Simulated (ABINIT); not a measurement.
# Beyond one shot: PbS (Galena)

Aim: iterate the self-energy on PbS (Galena) and follow the gap from cycle to cycle.

Program: ABINIT 10.8.3. Level of theory: PBE and many-body steps on it, plane waves. Results are calculated unless marked as measured.

The database entry behind the starting cell differs from later determinations by our own check (about 0.1 % short), so it need not match the best structure at ambient conditions.

### Step 1. Set-up

The structure is cubic, space group Fm-3m (No. 225). The conventional cell has a = 5.931 Å, b = 5.931 Å, c = 5.931 Å, α = 90.00°, β = 90.00°, γ = 90.00°. Pb has 6 S at 2.97 Å nearest. S has 6 Pb at 2.97 Å nearest. Farther neighbours and most contacts between anions are not listed.

The cell and positions come from the Crystallography Open Database and are kept as given unless a step says otherwise. Spin-orbit coupling is left out unless a step names it.

### Step 2. Empty states on the mesh, 4×4×4 mesh, 106 bands

This step: ABINIT 10.8.3; DFT, PBE, plane waves, norm-conserving pseudopotentials.

The sums over transitions need many empty states on a uniform mesh; this step solves for them.

Contents of run.abi:

```
acell 3*1.0 Angstrom
rprim 
  0.000000000000 2.965750000000 2.965750000000
  2.965750000000 -0.000000000000 2.965750000000
  2.965750000000 2.965750000000 0.000000000000
ntypat 2
znucl 82 16
natom 2
typat 1 2
xred 
  0.000000000000 0.000000000000 0.000000000000
  0.500000000000 0.500000000000 0.500000000000
pp_dirpath "pseudos"
pseudos "Pb.upf, S.upf"
ecut 32
ngkpt 4 4 4
nshiftk 1
shiftk 0 0 0
kptopt 1
chksymbreak 0
irdden 1
istwfk *1
nband 106
prtvol 0
optdriver 6
gwr_task "HDIAGO"
paral_kgb 0
occopt 1
indata_prefix "in"
outdata_prefix "out"
tmpdata_prefix "tmp"
```

Started as:

```console
> OMP_NUM_THREADS=1 mpirun -n 4 abinit run.abi > log
```

The log of the run:

```text
.Version 10.8.3 of ABINIT. v10.8.2 released Aug 2026.

 Symmetries : space group Fm -3 m (#225); Bravais cF (face-center cubic)
[... echo of the input left out ...]
== DATASET  1 ==================================================================
-   mpi_nproc: 4, omp_nthreads: 1 (-1 if OMP is not activated)

--- !DatasetInfo
iteration_state: {dtset: 1, }
dimensions: {natom: 2, nkpt: 8, mband: 106, nsppol: 1, nspinor: 1, nspden: 1, mpw: 3071, }
cutoff_energies: {ecut:  32.0, pawecutdg:  -1.0, }
[...]
Direct band gap semiconductor
 Fundamental gap:     0.362 (eV)
   VBM:     7.111 (eV) at k: [ 5.0000E-01,  0.0000E+00,  0.0000E+00]
   CBM:     7.473 (eV) at k: [ 5.0000E-01,  0.0000E+00,  0.0000E+00]
 Direct gap:         0.362 (eV) at k: [ 5.0000E-01,  0.0000E+00,  0.0000E+00]

== END DATASET(S) ==============================================================
================================================================================

 -outvars: echo values of variables after computation  --------
           etotal      0.0000000000E+00
            nband         106
             nkpt           8
          spgroup         225
 [... the other variables as echoed above ...]

 Calculation completed.
```

Wall time 53 s (4 MPI ranks of Arm Neoverse V1, shared host); peak memory 2.2 GiB; 3.5 min of CPU time.

This step gave:

```
gap                                                           : 0.3621 eV
k of the valence top                                          : 0.5, 0, 0
k of the conduction bottom                                    : 0.5, 0, 0
least direct gap                                              : 0.3621 eV
k points computed                                             : 8
lowest point of the top converged band, above the valence top : 68.8467 eV
```

On this mesh the gap is 0.362 eV.

The density comes from a self-consistent run that is not shown.

### Step 3. Screening, 4×4×4 mesh, 98 bands, screening to 136.1 eV

The RPA dielectric matrix is built and inverted for each q.

This step: RPA screening on PBE, plane waves, norm-conserving pseudopotentials.

Changes to run.abi since step 2:

```diff
@@ -20,10 +20,11 @@
 chksymbreak 0
-irdden 1
 istwfk *1
-nband 106
-prtvol 0
-optdriver 6
-gwr_task "HDIAGO"
-paral_kgb 0
 occopt 1
+irdwfk 1
+optdriver 3
+nband 98
+ecuteps 5
+inclvkb 2
+awtr 1
+symchi 1
 indata_prefix "in"
```

The log of the run:

```text
.Version 10.8.3 of ABINIT. v10.8.2 released Aug 2026.

 Symmetries : space group Fm -3 m (#225); Bravais cF (face-center cubic)
[... echo of the input left out ...]
== DATASET  1 ==================================================================
-   mpi_nproc: 4, omp_nthreads: 1 (-1 if OMP is not activated)

--- !DatasetInfo
iteration_state: {dtset: 1, }
dimensions: {natom: 2, nkpt: 8, mband: 98, nsppol: 1, nspinor: 1, nspden: 1, mpw: 3071, }
cutoff_energies: {ecut:  32.0, pawecutdg:  -1.0, }
electrons: {nelect:   2.80000000E+01, charge:   0.00000000E+00, occopt:   1.00000000E+00, tsmear:   1.00000000E-02, }

 SCREENING: Calculation of the susceptibility and dielectric matrices

 Based on a program developped by R.W. Godby, V. Olevano, G. Onida, and L. Reining.
 Incorporated in ABINIT by V. Olevano, G.-M. Rignanese, and M. Torrent.
.Using double precision arithmetic ; gwpc =  8

[... cell and pseudopotentials left out ...]
--------------------------------------------------------------------------------

 ==== K-mesh for the wavefunctions ====
 Number of points in the irreducible wedge :     8
[... list of points left out ...]
 Together with 48 symmetry operations and time-reversal symmetry
 yields    64 points in the full Brillouin Zone.

 ==== Q-mesh for the screening function ====
 Number of points in the irreducible wedge :     8
[... list of points left out ...]
 Together with 48 symmetry operations and time-reversal symmetry
 yields    64 points in the full Brillouin Zone.

 setmesh: FFT mesh size selected  =    27x   27x   27
          total number of points  =        19683

 vcoul_init : cutoff-mode = AUXILIARY_FUNCTION
 q-points for optical limit:   1
     1)      0.000010    0.000020    0.000030

- screening: taking advantage of time-reversal symmetry
- Maximum band index for partially occupied states nbvw = 14
- Remaining bands to be divided among processors   nbcw = 84
- Number of bands treated by each node ~21

 Number of electrons calculated from density =   28.0000; Expected =   28.0000
 average of density, n =  0.079529
 r_s =    1.4425
 omega_plasma =   27.2032 [eV]

 calculating chi0 at frequencies [eV] :
  1    0.000000E+00    0.000000E+00
  2    0.000000E+00    2.720317E+01

--------------------------------------------------------------------------------
  q-point number  1        q = ( 0.000000, 0.000000, 0.000000) [r.l.u.]
--------------------------------------------------------------------------------
[... chi0 elements left out ...]
 For q-point:  0.000010 0.000020 0.000030
  dielectric constant =  71.1883
  dielectric constant without local fields =  77.8826

  Average fulfillment of the sum rule on Im[epsilon] for q-point    1 :     69.12  [%]
[... wings left out ...]
  q-point number  2        q = ( 0.250000, 0.000000, 0.000000) [r.l.u.]
--------------------------------------------------------------------------------
[... chi0 elements left out ...]
  Average fulfillment of the sum rule on Im[epsilon] for q-point    2 :     83.54  [%]

 [... 6 further q-points ...]
```

It took 26 s on 4 MPI ranks; peak memory 0.75 GiB.

Numbers from this step:

| Property | Result |
| --- | --- |
| ε∞ with local fields, on this mesh, along the program's q direction | 71.19 |
| the same without local fields | 77.88 |
| plasma frequency | 27.20 eV |
| plane waves in the screening matrix | 169 |

Local fields lower ε∞ by 9 %. On a Γ-centred mesh this coarse the value itself is usually too large, while a short band sum pulls it down.

### Step 4. G0W0

The self-energy is evaluated for the states that the input lists, and the levels follow from it, in one-shot runs by the linearised quasiparticle equation.

This step: G0W0 on PBE, plane waves, norm-conserving pseudopotentials.

Changes to run.abi since step 3:

```diff
@@ -23,8 +23,17 @@
 irdwfk 1
-optdriver 3
+optdriver 4
 nband 98
+gwcalctyp 0
+ecutsigx 32
+symsigma 1
+nkptgw 2
+kptgw 
+  0.5000000000 0.0000000000 0.0000000000
+  0.0000000000 0.0000000000 0.0000000000
+bdgw 
+  12 17
+  12 17
 ecuteps 5
-inclvkb 2
-awtr 1
-symchi 1
+irdscr 1
+ppmodel 1
 indata_prefix "in"
```

The log of the run:

```text
.Version 10.8.3 of ABINIT. v10.8.2 released Aug 2026.

 Symmetries : space group Fm -3 m (#225); Bravais cF (face-center cubic)
[... echo of the input left out ...]
== DATASET  1 ==================================================================
-   mpi_nproc: 4, omp_nthreads: 1 (-1 if OMP is not activated)

--- !DatasetInfo
iteration_state: {dtset: 1, }
dimensions: {natom: 2, nkpt: 8, mband: 98, nsppol: 1, nspinor: 1, nspden: 1, mpw: 3071, }
cutoff_energies: {ecut:  32.0, pawecutdg:  -1.0, }
electrons: {nelect:   2.80000000E+01, charge:   0.00000000E+00, occopt:   1.00000000E+00, tsmear:   1.00000000E-02, }

 SIGMA: Calculation of the GW corrections

 Based on a program developped by R.W. Godby, V. Olevano, G. Onida, and L. Reining.
 Incorporated in ABINIT by V. Olevano, G.-M. Rignanese, and M. Torrent.
.Using double precision arithmetic ; gwpc =  8

[... cell and pseudopotentials left out ...]
--------------------------------------------------------------------------------

 ==== K-mesh for the wavefunctions ====
 Number of points in the irreducible wedge :     8
[... list of points left out ...]
 Together with 48 symmetry operations and time-reversal symmetry
 yields    64 points in the full Brillouin Zone.

 ==== Q-mesh for screening function ====
 Number of points in the irreducible wedge :     8
[... list of points left out ...]
 Together with 48 symmetry operations and time-reversal symmetry
 yields    64 points in the full Brillouin Zone.

 vcoul_init : cutoff-mode = AUXILIARY_FUNCTION
 q-points for optical limit:   1
     1)      0.000010    0.000020    0.000030
 setmesh: FFT mesh size selected  =    45x   45x   45
          total number of points  =        91125

 Number of electrons calculated from density =   28.0000; Expected =   28.0000
 average of density, n =  0.079529
 r_s =    1.4425
 omega_plasma =   27.2032 [eV]

 === KS Band Gaps ===
  >>>> For spin  1
   Minimum direct gap =   0.3621 [eV], located at k-point      :   0.5000  0.0000  0.0000
   Fundamental gap    =   0.3621 [eV], Top of valence bands at :   0.5000  0.0000  0.0000
                                       Bottom of conduction at :   0.5000  0.0000  0.0000
 SIGMA fundamental parameters:
 PLASMON POLE MODEL  1
 number of plane-waves for SigmaX                 3071
 number of plane-waves for SigmaC and W            169
 number of plane-waves for wavefunctions          3071
 number of bands                                    98
 number of independent spin polarizations            1
 number of spinorial components                      1
 number of k-points in IBZ                           8
 number of q-points in IBZ                           8
 number of symmetry operations                      48
 number of k-points in BZ                           64
 number of q-points in BZ                           64
 number of frequencies for dSigma/dE                 9
 frequency step for dSigma/dE [eV]                0.25
 number of omega for Sigma on real axis              0
 max omega for Sigma on real axis  [eV]           0.00
 zcut for avoiding poles [eV]                     0.10

 EPSILON^-1 parameters (SCR file):
 dimension of the eps^-1 matrix on file            169
 dimension of the eps^-1 matrix used               169
 number of plane-waves for wavefunctions          3071
 number of bands                                    98
 number of q-points in IBZ                           8
 number of frequencies                               2
 number of real frequencies                          1
 number of imag frequencies                          1

 matrix elements of self-energy operator (all in [eV])

 Perturbative Calculation

--- !SelfEnergy_ee
iteration_state: {dtset: 1, }
kpoint     : [   0.500,    0.000,    0.000, ]
spin       : 1
KS_gap     :    0.362
QP_gap     :    0.520
Delta_QP_KS:    0.158
data: !SigmaeeData |
     Band     E0 <VxcDFT>   SigX SigC(E0)      Z dSigC/dE  Sig(E)    E-E0       E
       12   5.324 -13.032 -15.902   2.277   0.768  -0.302 -13.488  -0.456   4.869
       13   5.324 -13.032 -15.902   2.277   0.768  -0.302 -13.488  -0.456   4.869
       14   7.111 -13.948 -15.279   1.061   0.784  -0.276 -14.159  -0.212   6.899
       15   7.473  -9.983  -6.606  -3.444   0.807  -0.239 -10.037  -0.054   7.420
       16   9.069 -10.961  -7.215  -3.582   0.807  -0.239 -10.828   0.133   9.202
       17   9.069 -10.961  -7.215  -3.582   0.807  -0.239 -10.828   0.133   9.202

--- !SelfEnergy_ee
iteration_state: {dtset: 1, }
kpoint     : [   0.000,    0.000,    0.000, ]
spin       : 1
KS_gap     :    7.387
QP_gap     :    8.152
Delta_QP_KS:    0.765
data: !SigmaeeData |
     Band     E0 <VxcDFT>   SigX SigC(E0)      Z dSigC/dE  Sig(E)    E-E0       E
[...]
15  12.321 -12.025  -7.002  -4.631   0.787  -0.270 -11.717   0.309  12.630
       16  12.321 -12.025  -7.002  -4.631   0.787  -0.270 -11.717   0.309  12.630
       17  12.321 -12.025  -7.002  -4.631   0.787  -0.270 -11.717   0.309  12.630

== END DATASET(S) ==============================================================
================================================================================

 -outvars: echo values of variables after computation  --------
           etotal      0.0000000000E+00
            nband          98
             nkpt           8
          spgroup         225
 [... the other variables as echoed above ...]

 Calculation completed.
```

Run time: 8.5 s. Hardware: 4 MPI ranks; peak memory 0.69 GiB.

This step gave:

| Property | Result |
| --- | --- |
| G0W0 gap on the points computed | 0.5210 eV |
| starting gap on the mesh | 0.3621 eV |
| k of the valence top | 0.5, 0, 0 |
| k of the conduction bottom | 0.5, 0, 0 |
| Z at the valence top | 0.784 |
| Z at the conduction bottom | 0.807 |
| least direct G0W0 gap on the computed points | 0.5210 eV |

The gap on the mesh goes from 0.36 eV to 0.52 eV, a correction of +0.16 eV.

### Step 5. QSGW, cycle 1

This step: QSGW on PBE, plane waves, norm-conserving pseudopotentials.

Changes to run.abi since step 4:

```diff
@@ -25,12 +25,24 @@
 nband 98
-gwcalctyp 0
+gwcalctyp 28
 ecutsigx 32
-symsigma 1
-nkptgw 2
+symsigma 0
+nkptgw 8
 kptgw 
+  0.0000000000 0.0000000000 0.0000000000
+  0.2500000000 0.0000000000 0.0000000000
   0.5000000000 0.0000000000 0.0000000000
-  0.0000000000 0.0000000000 0.0000000000
+  0.2500000000 0.2500000000 0.0000000000
+  0.5000000000 0.2500000000 0.0000000000
+  -0.2500000000 0.2500000000 0.0000000000
+  0.5000000000 0.5000000000 0.0000000000
+  -0.2500000000 0.5000000000 0.2500000000
 bdgw 
-  12 17
-  12 17
+  11 21
+  11 21
+  11 21
+  11 21
+  11 21
+  11 21
+  11 21
+  11 21
 ecuteps 5
@@ -38,2 +50,3 @@
 ppmodel 1
+rhoqpmix 0.3
 indata_prefix "in"
```

The log of the run:

```text
.Version 10.8.3 of ABINIT. v10.8.2 released Aug 2026.

 Symmetries : space group Fm -3 m (#225); Bravais cF (face-center cubic)
[... echo of the input left out ...]
== DATASET  1 ==================================================================
-   mpi_nproc: 4, omp_nthreads: 1 (-1 if OMP is not activated)

--- !DatasetInfo
iteration_state: {dtset: 1, }
dimensions: {natom: 2, nkpt: 8, mband: 98, nsppol: 1, nspinor: 1, nspden: 1, mpw: 3071, }
cutoff_energies: {ecut:  32.0, pawecutdg:  -1.0, }
electrons: {nelect:   2.80000000E+01, charge:   0.00000000E+00, occopt:   1.00000000E+00, tsmear:   1.00000000E-02, }

 SIGMA: Calculation of the GW corrections

 Based on a program developped by R.W. Godby, V. Olevano, G. Onida, and L. Reining.
 Incorporated in ABINIT by V. Olevano, G.-M. Rignanese, and M. Torrent.
.Using double precision arithmetic ; gwpc =  8

[... cell and pseudopotentials left out ...]
--------------------------------------------------------------------------------

 ==== K-mesh for the wavefunctions ====
 Number of points in the irreducible wedge :     8
[... list of points left out ...]
 Together with 48 symmetry operations and time-reversal symmetry
 yields    64 points in the full Brillouin Zone.

 ==== Q-mesh for screening function ====
 Number of points in the irreducible wedge :     8
[... list of points left out ...]
 Together with 48 symmetry operations and time-reversal symmetry
 yields    64 points in the full Brillouin Zone.

 vcoul_init : cutoff-mode = AUXILIARY_FUNCTION
 q-points for optical limit:   1
     1)      0.000010    0.000020    0.000030
 setmesh: FFT mesh size selected  =    45x   45x   45
          total number of points  =        91125

 Number of electrons calculated from density =   28.0000; Expected =   28.0000
[...]
spin       : 1
KS_gap     :    7.301
QP_gap     :    7.828
Delta_QP_KS:    0.527
data: !SigmaeeData |
     Band     E_DFT   <VxcDFT>   E(N-1)  <Hhartree>   SigX  SigC[E(N-1)]    Z     dSigC/dE  Sig[E(N)]  DeltaE  E(N)_pert E(N)_diago
[...]
--- !SelfEnergy_ee
iteration_state: {dtset: 1, }
kpoint     : [  -0.250,    0.500,    0.250, ]
spin       : 1
KS_gap     :    3.217
QP_gap     :    3.852
Delta_QP_KS:    0.636
data: !SigmaeeData |
     Band     E_DFT   <VxcDFT>   E(N-1)  <Hhartree>   SigX  SigC[E(N-1)]    Z     dSigC/dE  Sig[E(N)]  DeltaE  E(N)_pert E(N)_diago
[...]
20    19.018   -11.460    19.018    30.478    -5.250    -5.925     1.000     0.000   -11.176     0.285    19.302    19.305
       21    19.196   -10.773    19.196    29.969    -4.350    -6.048     1.000     0.000   -10.398     0.375    19.571    19.571

 New Fermi energy :        2.617500E-01 Ha ,    7.122581E+00 eV

 === QP Band Gaps ===
  >>>> For spin  1
   Minimum direct gap =   0.5556 [eV], located at k-point      :   0.5000  0.0000  0.0000
   Fundamental gap    =   0.5556 [eV], Top of valence bands at :   0.5000  0.0000  0.0000
                                       Bottom of conduction at :   0.5000  0.0000  0.0000

 writing QP data on file : out_QPS

 Convergence of QP corrections
 >>>>> For spin  1 <<<<<
.  kptgw no:  1; Maximum DeltaE = (   0.000   0.000) for band index:  3
.  kptgw no:  2; Maximum DeltaE = (  -0.596  -0.000) for band index:  3
.  kptgw no:  3; Maximum DeltaE = (  -0.592   0.000) for band index:  1
[...]
.  kptgw no:  7; Maximum DeltaE = (  -0.596  -0.000) for band index:  2
.  kptgw no:  8; Maximum DeltaE = (  -0.700   0.000) for band index:  2

== END DATASET(S) ==============================================================
================================================================================

 -outvars: echo values of variables after computation  --------
           etotal      0.0000000000E+00
            nband          98
             nkpt           8
          spgroup         225
 [... the other variables as echoed above ...]

 Calculation completed.
```

Run time: 2.2 min. Hardware: 4 MPI ranks; peak memory 1.3 GiB.

This step gave:

| Quantity | Value |
| --- | --- |
| quasiparticle gap on the mesh | 0.5550 eV |
| gap of the density functional on the mesh | 0.3621 eV |
| k of the valence top | 0.5, 0, 0 |
| k of the conduction bottom | 0.5, 0, 0 |
| Z at the valence top | 1 |
| Z at the conduction bottom | 1 |
| least direct quasiparticle gap on the computed points | 0.5550 eV |

Against G0W0 in ABINIT (4×4×4 mesh, 98 bands, screening to 136.1 eV, Godby-Needs plasmon pole), the gap moves by +0.034 eV.

[end of part 1 of 3]

[Paths, hosts, dates, memory and timing lines, banners, echoed tables and standing remarks are left out of the program output.]

[Logs are printed without paths, hosts, clocks, repeated set-up lines and the standing remarks that a program may print on its own settings, such as how far it seeks lower states.]

[Runs of the session that timed out or met a known fault of the program may be left out.]

[Hosts, paths, dates, database ids (printed as entryN), source tags and the programs' standing remarks are cut or masked in the printed files.]

[G0W0 gaps are taken among the corrected bands and points alone; a level outside them can change the order at an edge.]

[Where the unnamed code stands beside ABINIT at settings called matched, ABINIT's density can come from a denser mesh and the files from another edition; pairs whose starting gaps differed by over 0.03 eV were left out, so agreement reads better than it is.]
